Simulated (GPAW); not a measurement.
# AgBr: plasmons and their dispersion

What would EELS show for AgBr at finite q? The cell comes from an older database entry, whose edges can differ from later determinations, mostly by under a per cent.

Program: GPAW 26.7.0. Level of theory: DFT, PBE, plane-wave PAW (GPAW data sets), scalar-relativistic, RPA, finite momentum transfer. Results are calculated unless marked as measured.

The database entry behind the starting cell differs from later determinations by our own check (about 0.6 % short of the room-temperature cell), so it need not match the best structure at ambient conditions.

### 1. The structure

The structure is cubic, space group Fm-3m (No. 225). The conventional cell has a = 5.740 Å, b = 5.740 Å, c = 5.740 Å, α = 90.00°, β = 90.00°, γ = 90.00°. Ag has 6 Br at 2.87 Å nearest. Br has 6 Ag at 2.87 Å nearest. Farther neighbours and most contacts between anions are not listed.

Structure file:

```cif
data_structure
_symmetry_space_group_name_H-M 'P 1'
_symmetry_Int_Tables_number 1
_cell_length_a 4.0590
_cell_length_b 4.0590
_cell_length_c 4.0590
_cell_angle_alpha 60.000
_cell_angle_beta 60.000
_cell_angle_gamma 60.000
_cell_volume 47.29
loop_
_atom_site_label
_atom_site_type_symbol
_atom_site_fract_x
_atom_site_fract_y
_atom_site_fract_z
_atom_site_occupancy
Ag1 Ag 0.00000 0.00000 0.00000 1
Br2 Br 0.50000 0.50000 0.50000 1
```

### 2. Ground state

The self-consistent density comes first; it also tells whether there is a gap, which decides the occupations and the need for a Drude term.

This step: DFT, PBE, plane-wave PAW (GPAW data sets), scalar-relativistic, ground state (GPAW 26.7.0).

Contents of gs.py:

```python
from ase import Atoms
from ase.dft.bandgap import bandgap
from gpaw import GPAW, PW, FermiDirac

atoms = Atoms(['Ag', 'Br'],
              cell=[[0.000000000000, 2.870150000000, 2.870150000000],
                    [2.870150000000, 0.000000000000, 2.870150000000],
                    [2.870150000000, 2.870150000000, 0.000000000000]],
              scaled_positions=[[0.000000000000, 0.000000000000, 0.000000000000],
                                [0.500000000000, 0.500000000000, 0.500000000000]],
              pbc=[True, True, True])
atoms.calc = GPAW(mode=PW(500), xc='PBE', kpts={'size': (7, 7, 7), 'gamma': True},
                  occupations=FermiDirac(0.05), maxiter=150, txt='gs.txt')
print('energy (eV)', atoms.get_potential_energy())
print('Fermi level (eV)', atoms.calc.get_fermi_level())
print('valence electrons', atoms.calc.get_number_of_electrons())
print('gap (eV)', bandgap(atoms.calc, output=None)[0])
print('direct gap (eV)', bandgap(atoms.calc, direct=True, output=None)[0])
atoms.calc.write('gs.gpw')
```

Run with:

```sh
$ OMP_NUM_THREADS=1 python gs.py
```

Numbers of over 12 decimals in the logs are rounded to 6 here.

Output:

```text
__  _  _
 | _ |_)|_||  |
 |__||  | ||/\| - 26.7.0

Versions:
  Python: 3.12.14
  ASE:    3.29.0
  Numpy:  2.5.5
  Scipy:  1.18.1
  Libxc:  7.0.0

Input parameters:
  mode=PW(ecut=500.0),
  kpts=MonkhorstPack(size=(7, 7, 7), gamma=True),
  maxiter=150,
  occupations=Occupations(name='fermi-dirac', width=0.05, fixmagmom=False),
  xc=XC(name='PBE')

Diagonalizing LCAO Hamiltonian
Converting LCAO to pw mode

[...]
|         14 |        14.096 |     0.000 |
|         15 |        14.096 |     0.000 |

Gap: 0.729 eV
Transition (v -> c):
  (s=0, k=19, n=11, [0.43, 0.43, 0.43]) -> (s=0, k=0, n=12, [0.00, 0.00, 0.00])
Direct/indirect transitions are different
Direct gap: 2.615 eV
Transition at: (s=0, k=0, n=11, [0.00, 0.00, 0.00])

--- standard output ---
energy (eV) -5.080713
Fermi level (eV) 4.552958
valence electrons 24.0
gap (eV) 0.729254
direct gap (eV) 2.615016
[key lines of the parts left out:]
Converged in 8 steps
Free energy:      -5.080723
dipole moment: (-17.528112, -17.528112, -17.528112)  # |e|*Ang
```

It took 8.4 s on 1 thread of Arm Neoverse V1, shared host; peak memory 0.14 GiB.

Numbers from this step:

- energy: -5.081 eV
- Fermi energy: 4.553 eV
- gap on the k-mesh: 0.7293 eV
- direct gap on the mesh: 2.615 eV
- electrons: 24

There is a gap, 0.73 eV on this mesh (points off the mesh can give less).

### 3. Bands for the response

At the fixed density, many empty bands are solved on the mesh of the response, since the spectrum sums over them.

This step: DFT, PBE, plane-wave PAW (GPAW data sets), scalar-relativistic, bands at fixed density (GPAW 26.7.0).

Contents of nscf.py:

```python
from ase.dft.bandgap import bandgap
from gpaw import GPAW, FermiDirac

calc = GPAW('gs.gpw').fixed_density(kpts={'size': (10, 10, 10), 'gamma': True}, nbands=54, convergence={'bands': 48},
                                    occupations=FermiDirac(0.001), txt='nscf.txt')
print('gap (eV)', bandgap(calc, output=None)[0])
print('direct gap (eV)', bandgap(calc, direct=True, output=None)[0])
print('top band over the Fermi level (eV)', min(calc.get_eigenvalues(kpt=k)[47] for k in range(len(calc.get_ibz_k_points()))) - calc.get_fermi_level())
calc.write('full.gpw', mode='all')
```

Run with:

```sh
$ OMP_NUM_THREADS=1 python nscf.py
```

Output:

```text
Diagonalizing LCAO Hamiltonian
Converting LCAO to pw mode
convergence criteria:
- Maximum integral of absolute [eigenst]ate change: 4e-08 eV^2 / valence electron
maximum number of iterations: 150

SCF iterations
|iter     |      energy | eigst |  dens |
|iter:   1||             | +3.69 |       |
|iter:   2||             | +2.37 |       |
|iter:   3||             | +1.22 |       |
[...]
|iter:  10||             | -6.48 |       |
|iter:  11||             | -7.14 |       |
|iter:  12||             | -7.58c|       |
SCF steps: 12
  __  _  _
 | _ |_)|_||  |
 |__||  | ||/\| - 26.7.0

Versions:
  Python: 3.12.14
  ASE:    3.29.0
  Numpy:  2.5.5
  Scipy:  1.18.1
  Libxc:  7.0.0

Input parameters:
  mode=PW(ecut=500.0),
  convergence={'bands': 48},
  gpts=array([21, 21, 21]),
  kpts=MonkhorstPack(size=(10, 10, 10), gamma=True),
  maxiter=150,
  nbands=54,
  occupations=Occupations(name='fermi-dirac', width=0.001, fixmagmom=False),
  parallel={},
  xc=XC(name='PBE')

--- standard output ---
gap (eV) 0.655294
direct gap (eV) 2.615016
top band over the Fermi level (eV) 41.518521
```

Run time: 74 s. Hardware: 1 thread; peak memory 0.2 GiB.

Numbers from this step:

```
gap on the k-mesh : 0.6553 eV
```

### 4. Loss at finite momentum

At finite momentum transfer the loss function −Im 1/ε shows plasmons and single-particle transitions.

This step: DFT, PBE, plane-wave PAW (GPAW data sets), scalar-relativistic, RPA, finite momentum transfer (GPAW 26.7.0).

Contents of eels.py:

```python
import numpy as np
from gpaw.response.df import DielectricFunction

df = DielectricFunction('full.gpw', frequencies={'type': 'nonlinear', 'domega0': 0.03, 'omega2': 8},
                        ecut=50,
                        eta=0.15,
                        nbands=48,
                        txt='df.txt')
for i, q_c in enumerate([[0.1000000000, 0.0000000000, 0.0000000000], [0.2000000000, 0.0000000000, 0.0000000000], [0.3000000000, 0.0000000000, 0.0000000000], [0.4000000000, 0.0000000000, 0.0000000000]]):
    df.get_eels_spectrum(xc='RPA', q_c=np.array(q_c), filename=f'eels_{i}.csv')
```

Run with:

```sh
$ OMP_NUM_THREADS=1 python eels.py
```

Output:

```text
Using integrator: PointIntegrator
NonLinearFrequencyDescriptor(from 0.000 to 100.485 eV, 541 points)
Nonperiodic BCs:  [False False False]
Using integrator: PointIntegrator
NonLinearFrequencyDescriptor(from 0.000 to 100.485 eV, 541 points)
Nonperiodic BCs:  [False False False]

Calculating chi0 body with:
    Ground state adapter containing:
    Number of spins: 1
    Number of kpoints: 1000
    Number of irreducible kpoints: 47
    Number of completely occupied states: 12
    Number of partially occupied states: 12

    Linear response parametrization:
    q_c: [0.1, 0.0, 0.0]
    Number of frequency points: 541
    Planewave cutoff: 50.0
    Number of bands: 48
    Number of planewaves: 40
    Broadening (eta): 0.15

Integrating chi0 body.

Symmetries of q_c:
    Direct symmetries (Uq -> q): 6
    Indirect symmetries (TUq -> q): 0
In total 6 allowed symmetries.

220 groups of equivalent kpoints. 78.0% reduction.

Integral kind: spectral function
```

It took 89 s on 1 thread; peak memory 0.26 GiB.

This step gave:

- centre of weight of the strongest loss peak in the window: 21.80 eV

The loss function −Im 1/ε(q,E) has structure finer than the step of the table below, so its rows give means over 2 eV, whole bins alone (the curve runs from 0 to 36 eV). Peaks (eV: height): q = 0.19 Å⁻¹ 14.4: 1.02, 16.2: 1.04, 21.3: 1.07, 28.0: 0.809; q = 0.38 Å⁻¹ 17.1: 0.922, 22.0: 1.11, 24.8: 0.980; q = 0.57 Å⁻¹ 21.8: 1.13, 24.7: 1.06; q = 0.76 Å⁻¹ 13.2: 0.744, 21.9: 1.15, 24.3: 1.08.

The momentum lies along (-0.58, 0.58, 0.58). Loss function −Im 1/ε(q,E) against energy loss; means over each step:

```tsv
energy loss (eV)	q = 0.19 Å⁻¹	q = 0.38 Å⁻¹	q = 0.57 Å⁻¹	q = 0.76 Å⁻¹
2	0.00573	0.00400	0.00343	0.00272
4	0.0611	0.0478	0.0293	0.0190
6	0.211	0.174	0.130	0.0891
8	0.252	0.223	0.193	0.161
10	0.354	0.355	0.345	0.325
12	0.534	0.559	0.570	0.540
14	0.919	0.837	0.733	0.636
16	0.936	0.856	0.740	0.601
18	0.826	0.800	0.755	0.705
20	0.808	0.831	0.841	0.804
22	0.989	1.00	1.03	1.02
24	0.808	0.869	0.926	0.966
26	0.759	0.794	0.825	0.853
28	0.709	0.729	0.739	0.745
30	0.740	0.672	0.624	0.613
32	0.713	0.656	0.594	0.562
34	0.608	0.592	0.584	0.579
```

### 5. Results

```yaml
centre_of_weight_of_the_strongest_loss_peak_in_the_window: 21.8 eV
```

**Reading.** At q = 0.19 Å⁻¹ the loss function has distinct maxima near 14.4 eV, 16.2 eV, 21.4 eV and 25.3 eV. Loss at finite momentum: the centre of weight of the main loss peak, taken over the points above half height, moves from 21.8 eV at q = 0.19 Å⁻¹ to 21.9 eV at 0.57 Å⁻¹. Heights and fine structure depend on the k-mesh and the broadening typed. The window ends at 36 eV, and stronger loss can lie above it. Excitons are missing, and the PBE gap sets the onset of loss too low as a rule.

[Machine, clock and banner lines and Python warnings are left out of the logs.]

[Logs are printed without paths, hosts, clocks, repeated set-up lines and the standing remarks that a program may print on its own settings, such as how far it seeks lower states.]

[Hosts, paths, dates, database ids (printed as entryN), source tags and the programs' standing remarks are cut or masked in the printed files.]
